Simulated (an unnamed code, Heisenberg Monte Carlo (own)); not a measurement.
## NiC4N6: checking a spin model with pencil and paper

The couplings of NiC4N6 come from one DFT run. What ordering temperature do they give in mean field, and can the program's values be reproduced by hand?

Program: the unnamed code. Level of theory: PBEsol with U = 6 eV on Ni d; plane-wave spin-polarised DFT, collinear, default PAW files, exchange couplings from one run's states. Results are calculated unless marked as measured.

In doubt: couplings from runs with rigid moments are approximate, which bears on exchange couplings and what follows from them.

### 1. The structure

Symmetry: Pnnm, No. 58, orthorhombic system. Conventional cell: a = 6.049 Å, b = 7.060 Å, c = 7.270 Å, α = 90.00°, β = 90.00°, γ = 90.00°. Nearest to Ni lie 6 N at 2.02 to 2.19 Å. Nearest to C lie 2 N at 1.17 to 1.31 Å. Nearest to N lie 2 C at 1.31 Å and 1 Ni at 2.19 Å. Nearest to N lie 1 C at 1.17 Å and 1 Ni at 2.02 Å. Farther neighbours and most contacts between anions are not listed.

As a file:

```xyz
22
Lattice="6.0492 0.0000 0.0000 0.0000 7.0598 0.0000 0.0000 0.0000 7.2698" Properties=species:S:1:pos:R:3 pbc="T T T"
Ni    3.0246    3.5299    3.6349
Ni    0.0000    0.0000    0.0000
C     4.4956    1.0980    4.7650
C     1.4710    2.4318    6.1397
C     4.4956    1.0980    2.5048
C     1.4710    2.4318    1.1301
C     4.5782    4.6279    1.1301
C     1.5536    5.9617    2.5048
C     1.5536    5.9617    4.7650
C     4.5782    4.6279    6.1397
N     5.0050    5.1344    0.0000
N     1.9804    5.4552    3.6349
N     4.8288    0.6837    1.4589
N     1.8042    2.8462    2.1760
N     4.2450    4.2135    2.1760
N     1.2204    6.3761    1.4589
N     1.2204    6.3761    5.8109
N     4.2450    4.2135    5.0938
N     1.8042    2.8462    5.0938
N     4.8288    0.6837    5.8109
N     4.0688    1.6045    3.6349
N     1.0442    1.9253    0.0000
```

### 2. The couplings

input.yaml reads:

```yaml
crystal:
  lattice:
    - [6.049185, 0.0, 0.0]
    - [0.0, 7.059777, 0.0]
    - [0.0, 0.0, 7.269759]
  atoms:
    - { symbol: Ni, position: [0.5, 0.5, 0.5], spin: 1.7 }
    - { symbol: Ni, position: [0.0, 0.0, 0.0], spin: 1.7 }
    - { symbol: C, position: [0.743176, 0.155536, 0.655453] }
    - { symbol: C, position: [0.243176, 0.344464, 0.844547] }
    - { symbol: C, position: [0.743176, 0.155536, 0.344547] }
    - { symbol: C, position: [0.243176, 0.344464, 0.155453] }
    - { symbol: C, position: [0.756824, 0.655536, 0.155453] }
    - { symbol: C, position: [0.256824, 0.844464, 0.344547] }
    - { symbol: C, position: [0.256824, 0.844464, 0.655453] }
    - { symbol: C, position: [0.756824, 0.655536, 0.844547] }
    - { symbol: "N", position: [0.827377, 0.72728, 0.0] }
    - { symbol: "N", position: [0.327377, 0.77272, 0.5] }
    - { symbol: "N", position: [0.798256, 0.096838, 0.200681] }
    - { symbol: "N", position: [0.298256, 0.403162, 0.299319] }
    - { symbol: "N", position: [0.701744, 0.596838, 0.299319] }
    - { symbol: "N", position: [0.201744, 0.903162, 0.200681] }
    - { symbol: "N", position: [0.201744, 0.903162, 0.799319] }
    - { symbol: "N", position: [0.701744, 0.596838, 0.700681] }
    - { symbol: "N", position: [0.298256, 0.403162, 0.700681] }
    - { symbol: "N", position: [0.798256, 0.096838, 0.799319] }
    - { symbol: "N", position: [0.672623, 0.22728, 0.5] }
    - { symbol: "N", position: [0.172623, 0.27272, 0.0] }
magnetization:
  spin_polarized: true
kpoints:
  mp_grid: { grid: [4, 4, 4] }
  band_path:
    path:
      - [0.0, 0.0, 0.0]
      - [0.5, 0.0, 0.0]
      - [0.5, 0.5, 0.0]
      - [0.0, 0.5, 0.0]
      - [0.0, 0.0, 0.0]
      - [0.0, 0.0, 0.5]
      - [0.5, 0.0, 0.5]
    npoints: 11
hamiltonian:
  xc: pbesol
  hubbard:
    sites: [{ species: Ni, l: d, u_eff: 6.0, starting_ns: occupation_matrices }]
    projectors: ortho-atomic
scf:
  occupations: { method: fermi_dirac, width: 0.1 }
  lower_state_search: "off"
output:
  write_bands: true
  eigenstates:
    nscf_kmesh: { grid: [6, 4, 4] }
    top_band: c128
    exchange_couplings: { magnetic: [{ species: Ni }] }
checkpoint:
  read: ground.run
```

Launch:

```
$ dft run input.yaml --threads 16 --pin off --max-ram 30720MiB --backend cpu --events-out ev --progress --plain --runs-dir out
```

Numbers of over 12 decimals in the logs are rounded to 6 here.

Log:

```text
[...]
k-point 0 ↑: bands = [... 60 lower, 0.4186, 0.4625, 1.0364, 1.0921, 1.1619, 1.3469, 6.3082, 6.4744, ... 20 higher]
  k-point 1 ↑: bands = [... 60 lower, 0.4593, 0.4892, 1.0968, 1.2185, 1.2614, 1.2931, 6.3173, 6.4671, ... 20 higher]
  k-point 2 ↑: bands = [... 60 lower, 0.5386, 0.5386, 1.1309, 1.1309, 1.3840, 1.3840, 6.4114, 6.4114, ... 20 higher]
  k-point 26 ↓: bands = [... 60 lower, 1.2777, 1.2777, 4.7444, 4.7444, 5.1546, 5.1546, 6.4267, 6.4267, ... 20 higher]
Occupation matrices written to <dir>
[key lines of the parts left out:]
SCF converged after 13 iterations
Magnetization: 4.0000 μB (66.0000 up, 62.0000 down)
Free energy (F): -18113.764676 eV
Fermi energy:    3.067849 eV
```

The job ended after 4.8 min (16 threads of Arm Neoverse V2, shared host; peak memory 5.7 GiB).

This run about the ferromagnetic state, at constrained moments, gave the couplings below. The convention is E = −Σ J_ij e_i·e_j over ordered pairs of unit vectors, so every pair counts twice and J > 0 favours parallel moments. The Ni atoms that carry the moments see the same couplings, so one of them stands for all; s is +1 for neighbours whose moment is parallel in this state and −1 for opposed ones.

| distance (Å) | neighbours z | s | J (meV) |
| --- | --- | --- | --- |
| 5.90 | 8 | +1 | 0.255 |
| 6.05 | 2 | +1 | -0.00052 |

Shells beyond 6.05 Å are left out: from this cut on the running sum stays, over the next shells, within 2.5 % of the sum out to 11.8 Å, so closeness to the program's value is partly built in; the exercise shows the formula.

### 3. The molecular field

Replace the neighbours of one spin by their thermal mean, ⟨e_j⟩ = s_j m ẑ. Since each pair enters the energy twice, the spin feels E = −h e_z with h = 2 J₀ m and J₀ = Σ z s J. A classical unit vector in this field has m = L(h/k_BT), and the Langevin function starts as L(x) ≈ x/3. A solution with m ≠ 0 first appears where 2 J₀/(3 k_BT) = 1.

| distance (Å) | z × s × J | term (meV) | running J₀ (meV) | 2 J₀/3k_B (K) |
| --- | --- | --- | --- | --- |
| 5.90 | 8 × (+1) × (0.255) | 2.04 | 2.04 | 15.8 |
| 6.05 | 2 × (+1) × (-0.00052) | -0.00104 | 2.04 | 15.8 |

With k_B = 0.08617 meV/K: T = 2 × 2.039 / (3 × 0.08617) = 15.8 K. The program, summing all shells, gives 16.0 K.

### 4. A check against total energies

The energy of a collinear order is −Σ z s J a spin, with the signs s of that order. Summed by program over every pair out to 11.8 Å, against the free energies of self-consistent runs at a smearing of 0.1 eV (meV a magnetic atom, above «ferro ++»; q in fractions of the reciprocal vectors of the smallest cell):

| typed order | from the couplings | self-consistent | largest moment (μB) |
| --- | --- | --- | --- |
| antiferro +− | 4.07 | 3.96 | 1.69 |

### 5. Summary of results

```yaml
j0_from_the_table: 2.04 meV
mean_field_temperature_by_hand: 15.8 K
mean_field_temperature_of_the_program: 16.0 K
```

**Reading.** The table gives J₀ = 2.04 meV and a mean-field temperature of 15.8 K, 1.6 % from the program's value. Summed by distance, the neighbours at 5.90 Å support the order most, with 2.04 meV. The couplings miss the energies of the other orders by up to 3 %; leaving out the last 1 Å of pairs moves the sums by under 0.01 meV. Fluctuations lower the estimate: 11.5 K by Tyablikov, 11.7 K by Monte Carlo (own code), smoothed heat-capacity peak and 13.0 K by its susceptibility peak, against 16.0 K in mean field.

**Limits.** In sibling runs with other settings (the kind of rotation, the Hubbard U, the functional and Hund's J; 6 of 6 at rigid moments) the mean-field temperature, where this order stays the lowest by its couplings, runs from 3.07 to 41.1 K. This exercise is set only for crystals whose listed pairs give the program's mean-field value within 4 %, so that agreement is no test of the method. Temperatures are for classical spins of fixed length. The cell is a computed entry of a database, at its computed volume; whether it is the phase that this substance takes at low temperature was not checked, so the results belong to this structure alone. Left out of this account: 1 Monte Carlo run that failed a check (kept pairs that miss the full mean field or do not join the spins in all directions, a cold end out of equilibrium, or a doubtful anisotropy). The program's own search for lower states was off in the run that this rests on.

[Logs and program files are shortened in this print: banners, set-up blocks, solver, clock and traceback lines can be left out without a mark of their own.]

[Logs are printed without paths, hosts, clocks, repeated set-up lines and the standing remarks that a program may print on its own settings, such as how far it seeks lower states.]

[Hosts, paths, dates, database ids (printed as entryN), source tags and the programs' standing remarks are cut or masked in the printed files.]

[Where a cell is said to come from a database of computed structures, the database is the Materials Project.]
